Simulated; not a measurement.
# From PBE to G0W0: As2S3 (layers cut from the bulk crystal), part 2 of 2

Aim: the quasiparticle gap of As2S3 (layers cut from the bulk crystal), starting from PBE.

PBE, then G0W0 on it, plane waves, PAW. Known limits of the many-body steps: finite bands, screening cutoff and k mesh; no spin-orbit coupling in G0W0; screening cutoff under 40 eV in some runs; crude mesh.

So far: The structure; Relaxing the structure.

## Step 3: Bands along the symmetry lines

Levels along a band path and on the mesh show where this functional puts the band edges.

This step: DFT, PBE, plane waves, PAW; PAW set soft_1.

The cell differs from the one that the last finished run ended in (c 32.200 → 28.300 Å).

input.yaml

```yaml
crystal:
  lattice:
    - [5.8670949069, -0.0055456999, 0.0]
    - [0.0131531213, 8.6120453409, 0.0]
    - [0.0, 0.0, 28.3]
  atoms:
    - { symbol: S, position: [0.3059733602, 0.7711506235, 0.4548372078] }
    - { symbol: S, position: [0.0618591144, 0.270539523, 0.4552225874] }
    - { symbol: As, position: [0.9578112768, 0.8769933328, 0.4720284003] }
    - { symbol: As, position: [0.4099828335, 0.376512334, 0.4722576908] }
    - { symbol: S, position: [0.8056826654, 0.6475102127, 0.4987652584] }
    - { symbol: S, position: [0.5620317576, 0.1475689086, 0.4995567702] }
    - { symbol: As, position: [0.4656035102, 0.7323182814, 0.5275858477] }
    - { symbol: As, position: [0.9030887977, 0.2315797138, 0.5280450247] }
    - { symbol: S, position: [0.0153490703, 0.9834420927, 0.5451627922] }
    - { symbol: S, position: [0.3521391439, 0.4848432675, 0.5451068032] }
  periodic: [true, true, false]
kpoints:
  mp_grid: { grid: [4, 2, 1] }
  band_path:
    path: [[0, 0, 0], [0.5, 0, 0], [0.5, 0.5, 0], [0, 0.5, 0], [0, 0, 0]]
    npoints: 10
hamiltonian:
  xc: pbe
  pseudopotentials: { kind: paw, paw: { folder: soft_1 } }
scf:
  occupations: { method: fermi_dirac, width: 0.02 }
  n_extra_bands: 7
output:
  eigenvalues: true
  forces: true
  stress: true
  write_density: true
  write_potential: true
  elf: true
  volumetric_format: npy
```

The run is started by

```bash
dft run input.yaml --threads 4 --pin off --max-ram 17510MiB --backend cpu --events-out ev --progress --plain --runs-dir out
```

Numbers of over 12 decimals in the logs are rounded to 6 here.

Output:

```text
[...]
Crystal: 10 atoms, lattice volume = 1429.936 Å³
Basis set: ecut = 420 eV, 27981 PW (Γ), exchange–correlation on 80×120×384 points (8 copies of the dense FFT grid, shifted against one another)
Bands: 55, of which v1, the nominal top of the filled ones, is band 48 counted from 1 (47 counted from 0)
Symmetry: 1 space group operations
[...]
k-points: 6 of 8 (time reversal used)
[...]
SCF iter   1: F=—  HF=-24839.657139 eV  |F-HF|=—  |Δ(HF+E_count)|=         —  Δρ=1.69e-2  dr2=5.76e0  ethr=3.10e-3  ⟨swp⟩=10.7  Hψ=1732  notcnv=0
[...]
SCF iter  10: F=-24838.179959 eV  HF=-24838.179958 eV  |F-HF|=5.71e-9  |Δ(HF+E_count)|=   2.97e-8  Δρ=2.02e-6  dr2=6.78e-8  ethr=1.04e-10  ⟨swp⟩=24.2  Hψ=3712  notcnv=0
SCF 1 converged in 10 iterations: F = -24838.179959 eV  dr2 = 6.78e-8
[...]
NSCF: frozen V_eff on 41 k-points
WARN: The output density's exchange-correlation potential varies sharply where the density is thin. Do not read a vacuum level from v_tot or v_xc, or from such a field of the output density. On a cell that repeats whose density bears no net charge and no dipole along the vacuum's axis use v_es (v_loc + v_h of the components); under efield.dipole_correction with no amplitude use v_es + v_field, which holds any externa [...]
SCF converged after 10 iterations
Free energy (F): -24838.179959 eV
[...]
Internal energy: -24838.179959 eV  (E = F + TS)
E sigma→0 (E₀):  -24838.179959 eV
Fermi energy:    -4.524919 eV
[...]
--- Forces (eV/Å), atoms counted from 1 ---
  atom   1  S     -0.00837297    -0.00187710    -0.05769434
  atom   2  S      0.00819384    -0.00100784    -0.05840406
  atom   3  As     0.00348840    -0.00466901    -0.03515779
  atom   4  As    -0.00322277    -0.00559835    -0.03405808
  atom   5  S     -0.01909191     0.01875194    -0.00156170
  atom   6  S      0.01954231     0.01994005    -0.00277309
  atom   7  As     0.00132565    -0.01666818     0.03569164
  atom   8  As    -0.00270324    -0.01773423     0.03595722
  atom   9  S     -0.00886878     0.00443632     0.05915330
  atom  10  S      0.00971149     0.00434001     0.05883296
  max |Σ_I F_I| component: 8.64e-5 eV/Å
--- 2D stress c σ (N/m, compression-positive) ---
        0.635229      -0.000160       0.000000
       -0.000160       0.637699       0.000000
        0.000000       0.000000       0.000000
  P = ½ c Tr σ = 0.6365 N/m
--- Band table (eV; the first three rows and the last of 6) ---
  k-point 0: bands = [... 44 lower, -6.6354, -6.4013, -5.9744, -5.7945, -3.1892, -2.9991, -2.7900, -2.6526, ... 3 higher]
  k-point 1: bands = [... 44 lower, -6.2229, -6.2184, -5.9322, -5.9266, -3.1342, -3.1266, -2.7918, -2.7866, ... 3 higher]
  k-point 2: bands = [... 44 lower, -6.6548, -6.3075, -6.0230, -5.6252, -3.2968, -3.0603, -2.8771, -2.5701, ... 3 higher]
  k-point 5: bands = [... 44 lower, -6.6154, -6.6148, -6.0162, -6.0124, -3.2999, -3.2945, -2.9448, -2.9419, ... 3 higher]
```

The job ended after 70 s (4 threads of Arm Neoverse V1, shared host; peak memory 3.3 GiB; 4.5 min of CPU time).

In the SCF lines HF is the Harris–Foulkes energy and dr2 the Hartree energy of the density residual, in eV; the loop may stop once dr2 is under the threshold and the program's other checks hold. Hψ counts applications of the Hamiltonian.

This step gave:

```
filled bands                    : 48
gap                             : 2.175 eV
valence top at                  : k = (0.300, 0.000, 0.000)
conduction bottom at            : X
least direct gap                : 2.210 eV
cell height                     : 28.3 Å
thickness between outer atoms   : 2.556 Å
ionisation potential (top face) : 5.604 eV
electron affinity (top face)    : 3.429 eV
```

Over mesh and path the gap is 2.175 eV, from k = (0.300, 0.000, 0.000) to k = (0.500, 0.000, 0.000). The least direct gap found is 2.210 eV, at k = (0.500, 0.000, 0.000). On the 4×2×1 mesh alone the same run gives 2.184 eV, so that mesh misses an edge of PBE: 2.184 − 2.175 = +0.009 eV. The program's warnings for this run: xc potential rough in thin density.

Electronic bands along the path, in eV, zero at the top of the highest nominally filled band:

```tsv
point	band 45	band 46	band 47	band 48	band 49	band 50	band 51	band 52
Γ	-1.02	-0.79	-0.36	-0.18	2.43	2.62	2.83	2.96
halfway	-1.04	-0.69	-0.41	-0.01	2.32	2.56	2.74	3.05
X	-0.97	-0.83	-0.41	-0.03	2.17	2.55	2.70	3.01
halfway	-0.96	-0.92	-0.48	-0.14	2.25	2.52	2.64	2.76
S	-1.00	-1.00	-0.40	-0.40	2.32	2.32	2.67	2.67
halfway	-0.79	-0.78	-0.43	-0.43	2.27	2.28	2.73	2.74
Y	-0.61	-0.60	-0.32	-0.31	2.48	2.49	2.82	2.83
halfway	-0.78	-0.72	-0.33	-0.25	2.35	2.61	2.86	3.02
Γ	-1.02	-0.79	-0.36	-0.18	2.43	2.62	2.83	2.96
```

Valence density in the ca plane at fractional y = 0.148, with atoms of S within 0.2 Å of it. It is the smooth field of the valence electrons, not physical close to the nuclei.

Values in units of 1e-1 e/Å³, 9 rows by 16 columns, each cell a mean:
```
0.0 0.0 0.0 0.0 0.0 0.0 0.2 1.1 1.7 5.0 7.6 1.0 0.1 0.0 0.0 0.0
0.0 0.0 0.0 0.0 0.0 0.0 0.0 0.3 1.2 4.4 4.4 0.6 0.0 0.0 0.0 0.0
0.0 0.0 0.0 0.0 0.0 0.0 0.0 0.3 3.7 7.7 2.4 0.2 0.0 0.0 0.0 0.0
0.0 0.0 0.0 0.0 0.0 0.0 0.0 0.5 7.6 8.2 3.3 0.1 0.0 0.0 0.0 0.0
0.0 0.0 0.0 0.0 0.0 0.0 0.0 0.4 5.9 9.2 2.6 0.1 0.0 0.0 0.0 0.0
0.0 0.0 0.0 0.0 0.0 0.0 0.0 0.2 1.6 3.1 0.8 0.1 0.0 0.0 0.0 0.0
0.0 0.0 0.0 0.0 0.0 0.0 0.1 0.6 0.8 0.5 0.3 0.1 0.0 0.0 0.0 0.0
0.0 0.0 0.0 0.0 0.0 0.0 0.2 2.0 2.2 0.9 1.0 0.3 0.0 0.0 0.0 0.0
0.0 0.0 0.0 0.0 0.0 0.0 0.3 2.6 3.1 2.7 3.7 0.8 0.0 0.0 0.0 0.0
```
Columns run along c (16.0 Å, from fractional 0.18 to 0.75 of the cell), rows up along a (5.9 Å). Atoms in or near the plane, at fractional coordinates: S at (0.50, 0.56).

ELF in the ca plane at fractional y = 0.148, with atoms of S within 0.2 Å of it. It is the smooth field of the valence electrons, not physical close to the nuclei.

Ten even steps from '0' (0.00) to '9' (0.92), each cell a mean:
```
00000000000000000135675433456642000000000000
00000000000000000012322123445542000000000000
00000000000000000000000134444431000000000000
00000000000000000000002467654321000000000000
00000000000000000000137888874210000000000000
00000000000000000000369974687410000000000000
00000000000000000001379940399630000000000000
00000000000000000000268951699841000000000000
00000000000000000000036877999730000000000000
00000000000000000000002467886310000000000000
00000000000000000000000123331000000000000000
00000000000000000013332100000000000000000000
00000000000000000246787420001110000000000000
00000000000000001368999731122211000000000000
00000000000000001368999742345421000000000000
00000000000000001357998643456531000000000000
```
Columns run along c (16.0 Å, from fractional 0.18 to 0.75 of the cell), rows up along a (5.9 Å). Atoms in or near the plane, at fractional coordinates: S at (0.50, 0.56).

## Step 4: The quasiparticle correction

G0W0 replaces the xc potential by a self-energy built once from the orbitals of the start. Levels are corrected in the window of bands that the input names, at points of the mesh.

This step: G0W0 on PBE, plane waves, PAW; PAW set soft_1.

input.yaml, the sections that differ from step 3:

```yaml
kpoints:
  mp_grid: { grid: [2, 2, 1] }
scf:
  occupations: { method: fixed }
  convergence: { dr2_threshold: 1.0e-10 }
gw:
  n_empty_bands: 980
  ecut_chi: 45.0
  qp_bands: [v3, c3]
  qp_kpoints: band_edges
  screening: { model: contour_deformation }
# crystal, hamiltonian: as in step 3
# output: removed
```

Output:

```text
[...]
Crystal: 10 atoms, lattice volume = 1429.936 Å³
Basis set: ecut = 420 eV, 27981 PW (Γ)
Bands: 58, of which v1, the nominal top of the filled ones, is band 48 counted from 1 (47 counted from 0)
Symmetry: 1 space group operations
[...]
k-points: 4
[...]
SCF iter   1: F=—  HF=-24839.689636 eV  |F-HF|=—  |Δ(HF+E_count)|=         —  Δρ=1.68e-2  dr2=5.62e0  ethr=3.10e-3  ⟨swp⟩=7.5  Hψ=1008  notcnv=0  defer=32
[...]
SCF iter  14: F=-24838.227739 eV  HF=-24838.227739 eV  |F-HF|=2.00e-10  |Δ(HF+E_count)|=  2.95e-10  Δρ=5.68e-8  dr2=8.65e-11  ethr=1.00e-12  ⟨swp⟩=18.2  Hψ=1082  notcnv=0
SCF 1 converged in 14 iterations: F = -24838.227739 eV  dr2 = 8.65e-11
[...]
G₀W₀ screening: q 1/4
[... further progress lines ...]
[...]
SCF converged after 14 iterations
Free energy (F): -24838.227739 eV
[...]
Internal energy: -24838.227739 eV  (E = F + TS)
E sigma→0 (E₀):  -24838.227739 eV
Fermi energy:    -5.654421 eV
[...]
--- Band table (eV) ---
  k-point 0: bands = [... 44 lower, -6.6358, -6.4065, -5.9776, -5.7992, -3.1917, -3.0025, -2.7928, -2.6565, ... 6 higher]
  k-point 1: bands = [... 44 lower, -6.2278, -6.2232, -5.9358, -5.9303, -3.1369, -3.1293, -2.7950, -2.7896, ... 6 higher]
  k-point 2: bands = [... 44 lower, -6.5861, -6.4444, -6.0336, -5.6544, -3.4439, -3.0695, -2.9182, -2.6059, ... 6 higher]
  k-point 3: bands = [... 44 lower, -6.6195, -6.6189, -6.0198, -6.0158, -3.3026, -3.2972, -2.9476, -2.9447, ... 6 higher]
  ° read free of the cell's end (the report's vacuum.weakly_bound_levels)
--- G₀W₀: contour deformation, 6 samples at zero and on the imaginary axis and 1 off it, 4 q-points, 980 empty bands' worth ---
  eigenvalues of the whole cell's RPA ε∞ on this k-mesh (on a slab, of 1 + 4πα/V) = 1.1332, 1.9842, 1.9886; static W/v taken at q = 0 is 0.667169
  gw.qp_kpoints: band_edges: 4 of 4 stored k-points solved, in 1 pass; an edge of the gap read off the rows below is read off those points alone
    ik  band        ε_KS         Σx   Σc(E_QP)       V_xc       Z   E_QP_lin       E_QP  E_QP is
     0    46     -6.4065   -17.4676     2.3959   -14.4316  0.7272    -7.0593    -7.0465  root
     0    47     -5.9776   -17.6433     2.2815   -14.7721  0.7317    -6.5773    -6.5673  root
     0    48     -5.7992   -17.5113     1.9834   -14.9928  0.7385    -6.3416    -6.3342  root
     0    49     -3.1917    -8.5571    -3.0487   -12.6218  0.7677    -2.1484    -2.1758  root
     0    50     -3.0025    -9.0431    -3.1107   -13.1900  0.7607    -1.9379    -1.9663  root
     0    51     -2.7928    -8.4623    -3.2372   -12.7547  0.7587    -1.7051    -1.7376  root
     1    46     -6.2232   -17.7620     2.2052   -14.9803  0.7347    -6.8088    -6.7997  root
     1    47     -5.9358   -17.5657     2.1301   -14.8730  0.7357    -6.5071    -6.4984  root
     1    48     -5.9303   -17.5657     2.1244   -14.8795  0.7358    -6.5007    -6.4920  root
     1    49     -3.1369    -8.8354    -3.1325   -12.9992  0.7646    -2.0779    -2.1056  root
     1    50     -3.1293    -8.8477    -3.1356   -13.0163  0.7646    -2.0685    -2.0964  root
     1    51     -2.7950    -8.5869    -3.1483   -12.7994  0.7623    -1.6972    -1.7308  root
     2    46     -6.4444   -17.3908     2.0840   -14.7247  0.7351    -7.0361    -7.0265  root
     2    47     -6.0336   -17.9913     2.4039   -15.0024  0.7294    -6.6285    -6.6186  root
     2    48     -5.6544   -17.8630     2.2122   -15.0926  0.7352    -6.2209    -6.2126  root
     2    49     -3.4439    -8.6087    -3.0654   -12.7369  0.7666    -2.3513    -2.3811  root
     2    50     -3.0695    -9.1780    -3.1531   -13.4111  0.7628    -1.9586    -1.9895  root
     2    51     -2.9182    -8.6394    -3.2408   -12.9211  0.7628    -1.8478    -1.8772  root
     3    46     -6.6189   -17.3092     2.3568   -14.3193  0.7278    -7.2647    -7.2520  root
     3    47     -6.0198   -17.7641     2.3646   -14.8031  0.7291    -6.6268    -6.6162  root
     3    48     -6.0158   -17.7694     2.3695   -14.8025  0.7290    -6.6238    -6.6131  root
     3    49     -3.3026    -9.1149    -3.0625   -13.2352  0.7662    -2.2158    -2.2448  root
     3    50     -3.2972    -9.1286    -3.0620   -13.2488  0.7661    -2.2100    -2.2390  root
     3    51     -2.9476    -8.6914    -3.1889   -12.9305  0.7608    -1.8665    -1.8974  root
```

It took 14 min on 4 threads; peak memory 10 GiB; 54 min of CPU time.

Numbers from this step:

| Item | Value |
| --- | --- |
| bands summed | 1028 |
| plane waves in the screening matrix | 993 |
| q-points in the mesh | 4 |
| G0W0 gap over the corrected points | 3.831 eV |
| k of the valence top | -0.5, 0, 0 |
| k of the conduction bottom | -0.5, 0, 0 |
| starting gap on the mesh | 2.211 eV |
| Z at the valence top | 0.7352 |
| Z at the conduction bottom | 0.7666 |
| least direct G0W0 gap over the corrected points | 3.831 eV |

Over all 4 irreducible mesh points the G0W0 gap is 3.831 eV, direct, at k = (-0.500, 0.000, 0.000). The PBE gap of this run on the mesh is 2.211 eV. The two states that bound the G0W0 gap lie that far apart at the start, so the correction of the gap is 3.831 − 2.211 = +1.620 eV. The start of this run differs from the step before in mesh (4×2×1 and 2×2×1).

Labels follow the order of the start: v1 is the top filled band, c1 the lowest empty one; levels that stay degenerate share a row, the window can cut a multiplet, doubted levels are not marked in this list, bands outside the window were not corrected, and the list may be a part of the corrected levels. Levels before and after the correction, in eV, zero at the valence-band top of each column:

```tsv
	conduction bottom	valence top
Kohn-Sham	2.21	0.00
G0W0	3.83	0.00
```

```tsv
	level	occupation	energy (eV)
Kohn-Sham	(-0.5 0 0) v3	2	-0.790
Kohn-Sham	(-0.5 0 0) v2	2	-0.379
Kohn-Sham	(-0.5 0 0) v1	2	0.000
Kohn-Sham	(-0.5 0 0) c1	0	2.211
Kohn-Sham	(-0.5 0 0) c2	0	2.585
Kohn-Sham	(-0.5 0 0) c3	0	2.736
G0W0	(-0.5 0 0) v3	2	-0.814
G0W0	(-0.5 0 0) v2	2	-0.406
G0W0	(-0.5 0 0) v1	2	0.000
G0W0	(-0.5 0 0) c1	0	3.831
G0W0	(-0.5 0 0) c2	0	4.223
G0W0	(-0.5 0 0) c3	0	4.335
```

The parts of the quasiparticle energy for the two states that bound the G0W0 gap, in eV on the run's own scale (QP = start + Σx + Σc − Vxc, with Σc at the quasiparticle energy):

```tsv
edge	k	band	start	Σx	Σc	Vxc	Z	QP
valence top	(-0.500, 0.000, 0.000)	48	−5.654	−17.863	2.212	−15.093	0.735	−6.213
conduction bottom	(-0.500, 0.000, 0.000)	49	−3.444	−8.609	−3.065	−12.737	0.767	−2.381
```

## Step 5: Side by side

Each gap is the least one over the points named; times are wall times on shared hosts, not benchmarks. A G0W0 time includes the run's own self-consistent start. Rows marked * are further runs, not shown as steps, whose inputs differ from the G0W0 step on the same start in the columns given; solver thresholds can differ too. Symmetry makes (0.500, 0.000, 0.000) and (-0.500, 0.000, 0.000) one point.

```tsv
level	mesh	files, cutoff	bands summed, screening	points	gap (eV)	valence top	conduction bottom	least direct gap (eV)	time
PBE	4×2×1	soft_1 PAW, 420 eV	-	mesh and path	2.175	(0.300, 0.000, 0.000)	(0.500, 0.000, 0.000)	2.210	70 s
G0W0@PBE*	2×2×1	soft_1 PAW, 420 eV	209, 13.5 eV	all 4 irreducible mesh points	3.943	(-0.500, 0.000, 0.000)	(-0.500, 0.000, 0.000)	3.943	70 s
G0W0@PBE*	2×2×1	soft_1 PAW, 420 eV	503, 27 eV	all 4 irreducible mesh points	3.814	(-0.500, 0.000, 0.000)	(-0.500, 0.000, 0.000)	3.814	3.5 min
G0W0@PBE	2×2×1	soft_1 PAW, 420 eV	1028, 45 eV	all 4 irreducible mesh points	3.831	(-0.500, 0.000, 0.000)	(-0.500, 0.000, 0.000)	3.831	14 min
```

## Step 6: Summary of results

```
PBE gap over mesh and path                      : 2.175 eV, from k = (0.300, 0.000, 0.000) to k = (0.500, 0.000, 0.000)
G0W0@PBE gap over all 4 irreducible mesh points : 3.831 eV, direct, at k = (-0.500, 0.000, 0.000)
GW settings                                     : 2×2×1 mesh, 980 empty bands, screening to 45 eV, PAW set soft_1 files
known limits                                    : finite bands, screening cutoff and k mesh; no spin-orbit coupling in G0W0; screening cutoff under 40 eV in some runs; crude mesh
```

What this shows: Over all 4 irreducible mesh points the G0W0 gap is 3.831 eV, direct, at k = (-0.500, 0.000, 0.000). The PBE gap of this run on the mesh is 2.211 eV. The two states that bound the G0W0 gap lie that far apart at the start, so the correction of the gap is 3.831 − 2.211 = +1.620 eV. The valence state moves by −6.213 − (−5.654) = −0.559 eV and the conduction state by −2.381 − (−3.444) = +1.063 eV, on the run's own scale; with 209 bands the edge states move by −0.263 and +1.470 eV, so the split between the edges depends on the bands and cutoff. Over mesh and path, PBE puts the valence top at k = (0.300, 0.000, 0.000), where no G0W0 correction was computed. The G0W0 gap over the whole zone is therefore not known from this run; at its settings it can only be equal to or under the 3.831 eV found, and no correction is carried over from another point. For the start itself the gap is 2.175 eV over mesh and path and 2.211 eV on the mesh of the G0W0 run, in runs that differ in mesh (4×2×1 and 2×2×1). From 209 bands and 13.5 eV to 1028 bands and 45 eV the gap moves by 3.831 − 3.943 = −0.112 eV (rung by rung 3.943, 3.814, 3.831 eV); bands and screening cutoff rise together, so their parts are not told apart. The gap turns back along the series (3.943, 3.814, 3.831 eV), so no line is drawn and the limit is not known. The G0W0 runs are scalar-relativistic. No pair of G0W0 runs that differ in the mesh alone is shown (2×2×1 is a supercell whose nearest images lie 12 Å apart), so the error from the mesh is not known here. G0W0 is shown with one set of atomic data (soft_1 PAW), so the error from the files is not known here. A screening cutoff under 40 eV is crude: G0W0@PBE with 209 bands at 13.5 eV and G0W0@PBE with 503 bands at 27 eV. The 2×2×1 mesh is crude for this cell: the images of its supercell lie only 12 Å apart. Failed or unusable runs on PBE in this series, left out of the table: PBE+SOC (4×2×1 mesh, soft_1 PAW files, 420 eV) reached its time limit after 6.8 min.

[Paths, hosts, dates, memory and timing lines, banners, echoed tables and standing remarks are left out of the program output.]

[Logs are printed without paths, hosts, clocks, repeated set-up lines and the standing remarks that a program may print on its own settings, such as how far it seeks lower states.]

[Runs of the session that timed out or met a known fault of the program may be left out.]

[Cells called generated may have been cut or substituted from an entry of the Crystallography Open Database or the Materials Project.]

[Hosts, paths, dates, database ids (printed as entryN), source tags and the programs' standing remarks are cut or masked in the printed files.]
